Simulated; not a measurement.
# Phonons of CaF2 (Fluorite, Fm-3m) against volume, part 3 of 3

Wanted: Grüneisen parameters and pressure coefficients of the modes of CaF2 (Fluorite, Fm-3m).

DFT PBE, scalar-relativistic, plane waves, PAW; PAW set soft_1.

So far, highest optical mode at the zone centre (no LO-TO term) (cm⁻¹): step 4 (modes at rest) 306; step 6 (volume ratio 1.06) 279.

### Step 8. Modes of this member: 0.9 times the volume at rest

The zone-centre modes follow for 0.9 times the volume at rest, with the response to a field.

Contents of input.yaml:

```yaml
crystal:
  lattice:
    - [0.0, 2.6604160526, 2.6604160526]
    - [2.6604160526, 0.0, 2.6604160526]
    - [2.6604160526, 2.6604160526, 0.0]
  atoms:
    - { symbol: F, position: [0.25, 0.25, 0.25] }
    - { symbol: F, position: [0.75, 0.75, 0.75] }
    - { symbol: Ca, position: [0.0, 0.0, 0.0] }
kpoints:
  mp_grid: { grid: [8, 8, 8] }
hamiltonian:
  xc: pbe
  pseudopotentials: { kind: paw, paw: { folder: soft_1 } }
scf:
  occupations: { method: fixed }
output:
  eigenvalues: true
phonons:
  method: dfpt
  dielectric: true
  rigid_motions: translations
```

Run with:

```sh
> dft run input.yaml --threads 4 --pin off --max-ram 10240MiB --backend cpu --events-out ev --progress --plain --runs-dir out
```

Numbers of over 12 decimals in the logs are rounded to 6 here.

Output:

```text
[...]
Crystal: 3 atoms, lattice volume = 37.660 Å³
Basis set: ecut = 420 eV, 725 PW (Γ), exchange–correlation on 54×54×54 points (8 copies of the dense FFT grid, shifted against one another)
Bands: 16, of which v1, the nominal top of the filled ones, is band 12 counted from 1 (11 counted from 0)
Symmetry: 48 space group operations
k-points: 95 of 512 (irreducible under 4 space group operations, time reversal used)
[...]
optical modes at Γ + LO–TO along q̂ = [1.0000, 0.0000, 0.0000]:
      ω (cm⁻¹)  modes    IR ((D/Å)²/amu)
[...]
optical modes at Γ + LO–TO along q̂ = [0.0000, 1.0000, 0.0000]:
      ω (cm⁻¹)  modes    IR ((D/Å)²/amu)
[...]
502.86      1             6.7427
  optical modes at Γ + LO–TO along q̂ = [0.0000, 0.0000, 1.0000]:
      ω (cm⁻¹)  modes    IR ((D/Å)²/amu)
        298.69      2            13.4854
        359.12      3             0.0000
        502.86      1             6.7427
[key lines of the parts left out:]
SCF converged after 9 iterations
Free energy (F): -3439.696492 eV
Fermi energy:    4.126435 eV
```

It took 8.8 s on 4 threads of Arm Neoverse V1, shared host; peak memory 0.5 GiB.

This step gave:

```yaml
sum_rule_residual_before_enforcement: 7.72e-4 eV/Å²
miss_of_the_charge_sum_rule: 3.98e-6 e
highest_optical_mode_at_the_zone_centre_no_lo_to_term: 359.1 cm⁻¹
lowest_optical_zone_centre_mode: 298.7 cm⁻¹
mean_high_frequency_dielectric_constant: 2.333
largest_born_charge_third_of_the_trace: 2.388 e
mean_static_dielectric_constant: 6.614
top_of_the_zone_centre_spectrum_with_the_field: 502.9 cm⁻¹
```

Without the LO-TO term. Patterns of degenerate modes are one choice out of their space. Modes at Γ, with each element's share of the kinetic energy:

```
mode  frequency (cm⁻¹)  symmetry  F %  Ca %
   1               0.0  acoustic   49    51
   2               0.0  acoustic   49    51
   3               0.0  acoustic   49    51
   4             298.7       T1u   51    49
   5             298.7       T1u   51    49
   6             298.7       T1u   51    49
   7             359.1       T2g  100     0
   8             359.1       T2g  100     0
   9             359.1       T2g  100     0
```

Displacements in mode 6 (298.7 cm⁻¹), the largest set to 1:
```
F1  -1.00  0.07 -0.16
F2  -1.00  0.07 -0.16
Ca3  0.95 -0.07  0.15
```

Displacements in mode 8 (359.1 cm⁻¹), the largest set to 1:
```
F1  -1.00  0.00  0.00
F2   1.00  0.00  0.00
Ca3  0.00  0.00  0.00
```

Transverse modes. Infrared lines, with heights relative to the strongest:

```
position (cm⁻¹)  label  relative intensity
            299    T1u                 100
            359    T2g                 0.0
```

Without the LO-TO term the lowest optical mode is real, 299 cm⁻¹, and the highest lies at 359.1 cm⁻¹.

For the highest optical mode at the zone centre (no LO-TO term), step 4 gave 306 cm⁻¹; this run, with volume ratio 0.9, gives 359 cm⁻¹ (+18 %).

### Step 9. The series together

The members are set side by side, also those not shown above.

Each row is one cell with its response, relaxed at fixed volume as far as symmetry leaves anything free; energies are extrapolated to zero smearing, and E0 is that at rest; shape and atoms are relaxed in each cell where symmetry leaves them free. State of the crystal along the series:

```
volume ratio  V (Å³/atom)  pressure (GPa)  E - E0 (meV/atom)  gap on mesh (eV)     ε∞     ε0  largest Born charge in size, a third of the trace (e)  top mode with the field, highest of q along x, y and z (cm⁻¹)
         0.9        12.55           10.33              40.89             7.781  2.333  6.614                                                  2.388                                                          502.9
        0.92        12.83           7.785              25.15             7.643  2.318  6.936                                                  2.382                                                          490.8
        0.94        13.11           5.506              13.62             7.511  2.304  7.301                                                  2.377                                                          479.4
        0.96        13.39           3.465              5.863             7.383   2.29  7.715                                                  2.372                                                          468.5
        0.98        13.67            1.64              1.378              7.26  2.277  8.187                                                  2.368                                                          458.2
        0.99        13.81          0.7974             0.3669               7.2   2.27   8.45                                                  2.366                                                          453.2
           1        13.95        0.001481                  0             7.141  2.264  8.731                                                  2.364                                                          448.3
        1.02        14.23          -1.466               1.27             7.026  2.252  9.362                                                  2.361                                                          438.9
        1.04        14.51          -2.783              5.013             6.915   2.24   10.1                                                  2.358                                                          429.9
        1.06        14.79          -3.963              10.92             6.808  2.229  10.98                                                  2.355                                                          421.4
```

Without the LO-TO term; each mode is tracked from rest by its pattern, and modes that stay within 0.3 cm⁻¹ of each other stand once; shape and atoms are relaxed in each cell where symmetry leaves them free. Optical modes along the series:

```
V (Å³/atom)  mode 4 T1u (cm⁻¹)  mode 7 T2g (cm⁻¹)
      12.55              298.7              359.1
      12.83              283.8              347.4
      13.11              269.3              336.1
      13.39              255.2              325.5
      13.67              241.6              315.3
      13.81              234.9              310.4
      13.95              228.3              305.5
      14.23              215.2              296.2
      14.51              202.5              287.3
      14.79              189.9              278.7
```

From cubic fits (parabolas where under five rows exist) of ln ω and P against ln V through the rows within about 4 % of rest: γ = −d ln ω / d ln V and dω/dP = γ ω / B. Slopes at rest:

```
      mode  fitted frequency at rest (cm⁻¹)  Grüneisen parameter γ  dω/dP (cm⁻¹/GPa)
mode 4 T1u                            228.3                   2.88              8.49
mode 7 T2g                            305.5                   1.56              6.15
```

### Step 10. Outcome

```json
{
  "members": "10",
  "highest optical mode at the zone centre (no LO-TO term), at rest": "305.5 cm⁻¹",
  "bulk modulus at rest": "77.5 GPa",
  "mode 4 T1u, γ": "2.88",
  "mode 7 T2g, γ": "1.56"
}
```

In words: The series spans -4.0 to 10.3 GPa, and the slope at rest gives a bulk modulus of 78 GPa. Among the modes in the table of slopes γ runs from 1.56 (mode 7 T2g) to 2.88 (mode 4 T1u). ε∞ is 2.26 at rest, with d ln ε∞ / d ln V = -0.27. One k mesh and one cutoff serve the ground states and modes of all volumes; the field response picks its own mesh. These are harmonic frequencies at zero temperature: anharmonic shifts, linewidths and thermal expansion are left out. Only the zone centre was solved, so an instability at another wavevector cannot show here.

[Logs are printed without paths, hosts, clocks, repeated set-up lines and the standing remarks that a program may print on its own settings, such as how far it seeks lower states.]

[Hosts, paths, dates, database ids (printed as entryN), source tags and the programs' standing remarks are cut or masked in the printed files.]
